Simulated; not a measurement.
# The AlP/GaP superlattice along [001]: levels across the interface, part 2 of 2

Wanted: how the levels line up in the AlP/GaP superlattice along [001].

DFT, LDA, plane-wave PAW, default files, scalar-relativistic.

So far: Starting point; Relaxation; Layer-resolved bands, DOS and potential.

## 3. Layer-resolved bands, DOS and potential (continued)

Shapes are the site's partial DOS without matrix elements, which overweights lines from ligand s bands. Table of intensity by emission energy less the core level's binding energy, zero at the valence-band maximum; read off at these points; 7 of 15 lines; values in % of the unpolarised maximum:

```csv
emission energy less the core level's binding energy (eV),Al K-beta,"Al K-beta, E along x","Al K-beta, E along y","Al K-beta, E along z","Al L2,3",P K-beta,"P K-beta, E along x"
-16.00,1.18,1.19,1.19,1.18,0.529,0.632,0.635
-15.50,1.43,1.44,1.44,1.42,0.650,0.849,0.853
-15.00,1.77,1.78,1.78,1.76,0.828,1.18,1.19
-14.50,2.18,2.19,2.19,2.18,1.06,1.42,1.43
-14.00,2.68,2.68,2.68,2.68,1.36,1.31,1.32
-13.50,3.46,3.45,3.45,3.49,1.90,1.14,1.14
-13.00,4.84,4.80,4.80,4.92,3.00,1.13,1.14
-12.50,7.42,7.33,7.33,7.59,5.61,1.31,1.32
-12.00,12.3,12.2,12.2,12.5,11.4,1.69,1.70
-11.50,20.6,20.7,20.7,20.5,19.6,2.24,2.25
-11.00,32.3,32.6,32.6,31.8,26.1,2.84,2.86
-10.50,45.6,45.9,45.9,44.8,29.7,3.32,3.34
-10.00,53.1,53.4,53.4,52.5,27.0,3.41,3.42
-9.50,43.7,43.9,43.9,43.3,15.7,3.13,3.14
-9.00,24.8,24.9,24.9,24.7,7.17,3.01,3.02
-8.50,13.5,13.5,13.5,13.4,4.19,3.40,3.44
-8.00,8.90,8.99,8.99,8.74,3.43,4.49,4.55
-7.50,7.42,7.58,7.58,7.10,3.73,6.89,7.04
-7.00,8.13,8.53,8.53,7.33,5.67,12.6,12.9
-6.50,11.8,12.7,12.7,10.0,13.1,23.1,23.3
-6.00,18.0,18.6,18.6,16.9,36.4,32.1,31.9
-5.50,25.4,24.7,24.7,26.8,91.5,38.6,38.9
-5.00,27.0,26.1,26.1,28.7,79.4,37.9,38.3
-4.50,27.6,27.3,27.3,28.4,39.9,35.5,35.7
-4.00,42.2,42.4,42.4,41.9,24.5,44.6,44.7
-3.50,65.2,65.4,65.4,64.8,23.7,61.3,61.5
-3.00,80.5,80.9,80.9,79.8,22.7,75.3,75.6
-2.50,96.4,96.7,96.7,95.9,20.4,91.0,91.4
-2.23,100.0,99.9,99.9,100,18.2,97.1,97.3
-2.00,98.0,98.0,98.0,98.0,15.1,99.5,99.6
-1.50,83.2,83.6,83.6,82.5,10.2,97.6,97.4
-1.00,55.5,55.7,55.7,55.1,5.24,79.8,78.9
-0.50,26.6,26.8,26.8,26.4,2.30,48.9,47.6
0.00,11.2,11.4,11.4,10.9,0.972,23.0,22.2
0.50,5.61,5.66,5.66,5.51,0.589,9.94,9.72
1.00,3.63,3.65,3.65,3.59,0.477,5.67,5.59
```

Sums over each group's atoms; left-over states aren't shared out by site. Site centres, by row:

```csv
group,element,shell,occupied states,centre of occupied part (eV),centre up to the window's top (eV)
AlP middle,P,3s,1.33,-9.398,-7.451
AlP middle,P,3p,3.985,-2.908,-2.434
AlP middle,Al,3s,0.8516,-6.377,-3.404
AlP middle,Al,3p,1.774,-4.993,-2.598
GaP middle,P,3s,1.315,-9.448,-7.269
GaP middle,P,3p,3.635,-3.177,-2.408
GaP middle,Ga,4s,1.092,-7.106,-4.191
GaP middle,Ga,4p,1.924,-4.829,-2.961
GaP middle,Ga,3d,9.983,-14.42,-14.41
other atoms,Al,3s,2.56,-6.353,-3.463
other atoms,Al,3p,5.323,-4.979,-2.608
other atoms,P,3s,7.937,-9.419,-7.369
other atoms,P,3p,22.86,-3.031,-2.418
other atoms,Ga,4s,3.272,-7.117,-4.176
other atoms,Ga,4p,5.769,-4.837,-2.962
other atoms,Ga,3d,29.95,-14.44,-14.43
```

The spectra weight each projected shell by its atomic cross section (Dirac–Hartree–Slater) and angular factor, for linear light with the analyser at 0° from the polarisation. Broadening, on top of any smearing of the DOS itself: a Gaussian of 0.15 eV and a Lorentzian of 0.05 eV plus 0.08 times the binding energy (full widths), Fermi edge at 20 K. Curves are cut 10 eV under the photon energy, above any shell that the free atom's threshold puts out of reach, or at the lower edge of the window: 11.2 eV at 21.2 eV, 16.5 eV at 40.8 eV, 16.5 eV at 100 eV, 16.5 eV at 1486.7 eV and 16.5 eV at 8047.8 eV. Dipole terms alone, which is rough above 3 keV; no background, satellites or final-state effects.

How the area divides among the shells (%):

```csv
shell,21.2 eV,40.8 eV,100 eV,1486.7 eV,8047.8 eV
Al 3s,3.4,5.1,0.9,2.1,5.7
Al 3p,0.8,4.7,1.2,0.3,0.1
P 3s,4.8,22.0,5.2,14.1,43.7
P 3p,73.3,21.5,13.2,6.0,2.6
Ga 4s,0.2,2.8,0.8,4.5,28.0
Ga 4p,17.4,1.7,0.2,2.5,3.8
Ga 3d,0.0,42.2,78.4,70.5,16.0
```

Cross sections used, in Mb an electron:

```csv
shell,21.2 eV,40.8 eV,100 eV,1486.7 eV,8047.8 eV
Al 3s,0.15,0.15,0.053,3.5e-4,4.3e-6
Al 3p,0.070,0.10,0.040,4.0e-5,1.0e-7
P 3s,0.075,0.21,0.097,7.5e-4,1.1e-5
P 3p,0.40,0.15,0.10,1.6e-4,4.8e-7
Ga 4s,0.0091,0.067,0.038,5.8e-4,1.6e-5
Ga 4p,0.35,0.035,0.0097,2.1e-4,1.9e-6
Ga 3d,-,0.40,0.81,0.0015,2.2e-6
```

Regions along c: AlP middle from 2.7 to 6.7 Å, GaP middle from 13.5 to 17.4 Å.

States with weight above 0.08 nearest the zero at M of the zone, within the window kept, -6.8 to 3.9 eV (levels that the program groups as degenerate share a row):

```csv
E (eV),"weight, total","weight, AlP middle","weight, GaP middle"
-2.50,1.00,0.26,0.18
-2.50,1.00,0.19,0.11
-2.49,2.00,0.41,0.31
1.31,1.00,0.21,0.07
1.35,1.00,0.34,0.13
1.94,2.00,0.32,0.39
2.47,1.00,0.16,0.06
2.55,1.00,0.07,0.07
2.57,1.00,0.31,0.37
2.64,1.00,0.12,0.28
```

States with weight above 0.08 nearest the zero at Γ of the zone, within the window kept, -6.8 to 3.9 eV (levels that the program groups as degenerate share a row):

```csv
E (eV),"weight, total","weight, AlP middle","weight, GaP middle"
-1.65,2.00,0.47,0.47
-1.41,1.00,0.35,0.17
-1.39,1.00,0.08,0.14
-0.74,2.00,0.76,0.30
-0.68,2.00,0.13,0.24
-0.04,2.00,0.15,0.60
0.00,1.00,0.12,0.24
1.21,1.00,0.37,0.02
1.48,1.00,0.06,0.23
1.58,1.00,0.02,0.40
```

The largest force component on a free atom is 0.001 eV/Å, so the atoms are at rest for these settings too.

## 4. An end member: AlP

System of this step: AlP. It takes space group I-4m2 (No. 119, tetragonal). Conventional cell: a = 3.854 Å, b = 3.854 Å, c = 5.413 Å, α = 90.00°, β = 90.00°, γ = 90.00°. Al has 4 P at 2.35 Å nearest. Nearest to P lie 4 Al at 2.35 Å. Farther neighbours are not listed.

The pure end member fixes one end of the scale.

input.yaml reads:

```yaml
crystal:
  lattice:
    - [3.8540855109, 0.0, 0.0]
    - [0.0, 3.8540855109, 0.0]
    - [0.0, 0.0, 5.4125648629]
  atoms:
    - { symbol: Al, position: [0.0, 0.0, 0.0] }
    - { symbol: P, position: [0.5, 0.0, 0.25] }
    - { symbol: Al, position: [0.5, 0.5, 0.5] }
    - { symbol: P, position: [0.0, 0.5, 0.75] }
kpoints:
  mp_grid: { grid: [8, 8, 6] }
scf:
  occupations: { method: fermi_dirac, width: 0.02 }
  n_extra_bands: 8
hamiltonian:
  xc: lda
  pseudopotentials: { kind: paw }
output:
  forces: true
  stress: true
  write_potential: true
  volumetric_format: []
  dos:
    projected: true
    de: 0.05
    e_range: [-30, 12]
    nscf_kmesh: { grid: [12, 12, 8] }
```

The run is started by

```sh
dft run input.yaml --threads 4 --pin off --max-ram 11264MiB --backend cpu --events-out ev --progress --plain --runs-dir out
```

Wall time 2.5 s (4 threads of Intel Xeon 6975P-C (Granite Rapids), shared host); peak memory 0.46 GiB; 8.7 s of CPU time.

This step gave:

```
free energy                                    : -2480.0837 eV
Fermi energy                                   : 5.696 eV
symmetry operations                            : 16
pressure                                       : -0.1977 GPa
gap on the k-mesh                              : 1.378 eV
share of occupied states in no projected shell : 0.0073 of the occupied states in the window
```

From the valence-band maximum. The planar mean, electrostatic potential by z:

```csv
z (Å),"planar mean, electrostatic potential (eV)"
0.00,-1.14
0.27,-1.35
0.54,-1.82
0.81,-3.03
0.95,-3.96
1.22,-5.46
1.49,-5.46
1.76,-3.96
2.03,-2.29
2.30,-1.55
2.57,-1.19
2.71,-1.14
2.98,-1.35
3.25,-1.82
3.52,-3.03
3.79,-4.85
4.06,-5.67
4.33,-4.85
4.47,-3.96
4.74,-2.29
5.01,-1.55
5.28,-1.19
```

The spectra weight each projected shell by its atomic cross section (Dirac–Hartree–Slater) and angular factor, for unpolarised light with the analyser at 54.7° from the beam. Broadening, on top of any smearing of the DOS itself: a Gaussian of 0.45 eV and a Lorentzian of 0.2 eV plus 0.08 times the binding energy (full widths), Fermi edge at 77 K. Curves are cut 10 eV under the photon energy, above any shell that the free atom's threshold puts out of reach, or at the lower edge of the window: 11.2 eV at 21.2 eV, 13.1 eV at 60 eV, 13.1 eV at 900 eV, 13.1 eV at 1486.7 eV and 13.1 eV at 8047.8 eV. Dipole terms alone, which is rough above 3 keV; no background, satellites or final-state effects.

How the area divides among the shells (%):

```csv
shell,21.2 eV,60 eV,900 eV,1486.7 eV,8047.8 eV
Al 3s,6.5,7.9,12.9,14.8,18.3
Al 3p,6.4,13.0,4.8,3.5,0.9
P 3s,5.0,20.4,41.4,49.7,71.0
P 3p,82.1,58.7,40.9,31.9,9.7
```

## 5. An end member: GaP

System of this step: GaP. Symmetry: I-4m2, No. 119, tetragonal system. The conventional cell has a = 3.854 Å, b = 3.854 Å, c = 5.334 Å, α = 90.00°, β = 90.00°, γ = 90.00°. Ga has 4 P at 2.34 Å nearest. Nearest to P lie 4 Ga at 2.34 Å. Farther neighbours are not listed.

input.yaml, the sections that differ from step 4:

```yaml
crystal:
  lattice:
    - [3.8540855109, 0.0, 0.0]
    - [0.0, 3.8540855109, 0.0]
    - [0.0, 0.0, 5.3343448575]
  atoms:
    - { symbol: Ga, position: [0.0, 0.0, 0.0] }
    - { symbol: P, position: [0.5, 0.0, 0.25] }
    - { symbol: Ga, position: [0.5, 0.5, 0.5] }
    - { symbol: P, position: [0.0, 0.5, 0.75] }
# kpoints, scf, hamiltonian, output: as in step 4
```

Elapsed: 4 s, on 4 threads; peak memory 0.48 GiB; 14 s of CPU time.

This step gave:

```
free energy                                    : -8867.5265 eV
Fermi energy                                   : 7.787 eV
pressure                                       : -0.9981 GPa
gap on the k-mesh                              : 1.198 eV
share of occupied states in no projected shell : 0.0026 of the occupied states in the window
```

Simulated valence spectra by photon energy, shown to 13 eV, since a deeper line would dwarf them at some energies; the 100 % can be that line's tail at the edge; this run's widths, added to any smearing of the DOS itself: Gaussian 0.3 eV, Lorentzian 0.05 eV plus 0.05 an eV of depth. Intensity against binding energy, zero at the valence-band maximum; values in % of the maximum within 13 eV:

```csv
binding energy (eV),21.2 eV,100 eV,1486.7 eV,8047.8 eV
-1.0,0.902,1.69,1.88,0.638
-0.5,1.35,1.95,2.19,0.777
0.0,4.12,3.18,3.51,1.25
0.5,25.6,11.9,13.0,4.71
1.0,55.0,22.8,26.4,10.8
1.5,90.7,35.2,43.1,19.0
2.0,94.9,36.0,47.4,23.7
2.5,99.1,36.7,50.9,27.4
3.0,86.8,32.5,48.3,29.4
3.5,70.6,27.3,42.8,28.3
4.0,55.6,22.5,36.1,24.9
4.5,19.9,12.1,22.0,20.0
5.0,16.9,12.3,24.5,25.3
5.5,20.5,14.9,31.7,35.4
6.0,29.2,19.9,45.3,55.3
6.5,46.5,29.4,71.9,96.4
7.0,20.7,16.7,36.6,46.4
7.5,4.95,9.13,14.1,11.6
8.0,2.78,9.09,12.4,7.44
8.5,2.58,10.5,14.5,8.02
9.0,3.91,13.6,21.3,13.1
9.5,11.6,23.8,49.6,38.2
10.0,22.8,38.3,91.2,77.9
10.5,21.9,41.6,95.3,83.2
11.0,13.7,40.1,80.3,65.9
11.5,-,42.2,70.3,50.2
12.0,-,50.2,68.9,38.5
12.5,-,67.4,76.2,26.8
```

From the valence-band maximum. Table of planar mean, electrostatic potential by z:

```csv
z (Å),"planar mean, electrostatic potential (eV)"
0.00,-2.70
0.15,-2.68
0.30,-2.66
0.44,-2.64
0.59,-2.85
0.74,-3.41
0.89,-4.26
1.04,-5.21
1.19,-5.94
1.33,-6.20
1.48,-5.94
1.63,-5.21
1.78,-4.26
1.93,-3.41
2.07,-2.85
2.22,-2.64
2.37,-2.66
2.52,-2.68
2.67,-2.70
2.82,-2.68
2.96,-2.66
3.11,-2.64
3.26,-2.85
3.41,-3.41
3.56,-4.26
3.70,-5.21
3.85,-5.94
4.00,-6.20
4.15,-5.94
4.30,-5.21
4.45,-4.26
4.59,-3.41
4.74,-2.85
4.89,-2.64
5.04,-2.66
5.19,-2.68
```

Recipe: projected DOS times atomic cross section and asymmetry factor (unpolarised light, 54.7° from the beam), occupied states only, Fermi edge at 300 K, a Lorentzian width of 0.05 eV growing by 0.05 eV per eV of binding energy, and a resolution of 0.3 eV. Curves are cut 10 eV under the photon energy, above any shell that the free atom's threshold puts out of reach, or at the lower edge of the window: 11.2 eV at 21.2 eV, 16.4 eV at 100 eV, 16.4 eV at 1486.7 eV and 16.4 eV at 8047.8 eV. Matrix elements of the solid and inelastic losses aren't modelled, nor non-dipole terms, which matter above 3 keV.

How the area divides among the shells (%):

```csv
shell,21.2 eV,100 eV,1486.7 eV,8047.8 eV
Ga 4s,0.4,0.5,3.7,30.5
Ga 4p,29.7,0.2,2.4,6.4
Ga 3d,0.0,93.5,84.9,36.6
P 3s,3.6,1.5,5.7,23.6
P 3p,66.3,4.3,3.4,3.0
```

Cross sections used, in Mb an electron:

```csv
shell,21.2 eV,100 eV,1486.7 eV,8047.8 eV
Ga 4s,0.0091,0.038,5.8e-4,1.6e-5
Ga 4p,0.35,0.0097,2.1e-4,1.9e-6
Ga 3d,-,0.81,0.0015,2.2e-6
P 3s,0.075,0.097,7.5e-4,1.1e-5
P 3p,0.40,0.10,1.6e-4,4.8e-7
```

## 6. What came out

| Property | Result |
| --- | --- |
| valence top of GaP above that of AlP | +0.57 eV (mean potential over one period in the middle of each side, tied to the strained bulks) |
| gaps of the strained bulks | AlP 1.38 eV, GaP 1.20 eV |

The valence top of GaP above that of AlP comes to +0.57 eV. Step by step: the mean potential in the middle of the AlP side and of the GaP side, each less its bulk's mean potential counted from that bulk's valence top, puts the two valence tops at -0.31 and +0.26 eV on the superlattice's scale. A full set of core levels wasn't obtained in this session. At 21.2 eV the valence spectrum has its highest listed peaks within 10.8 eV at 1.6 eV (P 3p), 2.2 eV (P 3p), 3.5 eV (P 3p) and 5.4 eV (P 3p). At 1486.7 eV the valence spectrum has its highest listed peaks within 13 eV at 1.6 eV (P 3p), 2.2 eV (P 3p), 5.4 eV (mixed, Al 3s leading), 6.3 eV (Ga 4s) and 10.0 eV (P 3s), and the deeper Ga 3d line at 14.5 eV is higher still (without the spin–orbit splitting that a measurement shows). The shell named is the one with most of the intensity, cross sections included, not always the one with most states there. In the main run, from 1486.7 eV towards hard X-rays the P 3s share grows by 30 points, as its cross section falls more slowly with photon energy than those of the shells it gains on. Semilocal functionals put filled localised shells such as Ga 3d too near the top of the filled states. The offset carries the semilocal error of both valence tops and lacks spin–orbit coupling, and each side is only a few planes thick. Semilocal gaps are too small as a rule.

[Logs are printed without paths, hosts, clocks, repeated set-up lines and the standing remarks that a program may print on its own settings, such as how far it seeks lower states.]

[Hosts, paths, dates, database ids (printed as entryN), source tags and the programs' standing remarks are cut or masked in the printed files.]

[Maps of the electrostatic potential energy from the program leave out the sawtooth potential of an applied field or a dipole correction, so their vacuum need not be flat; work functions include it.]
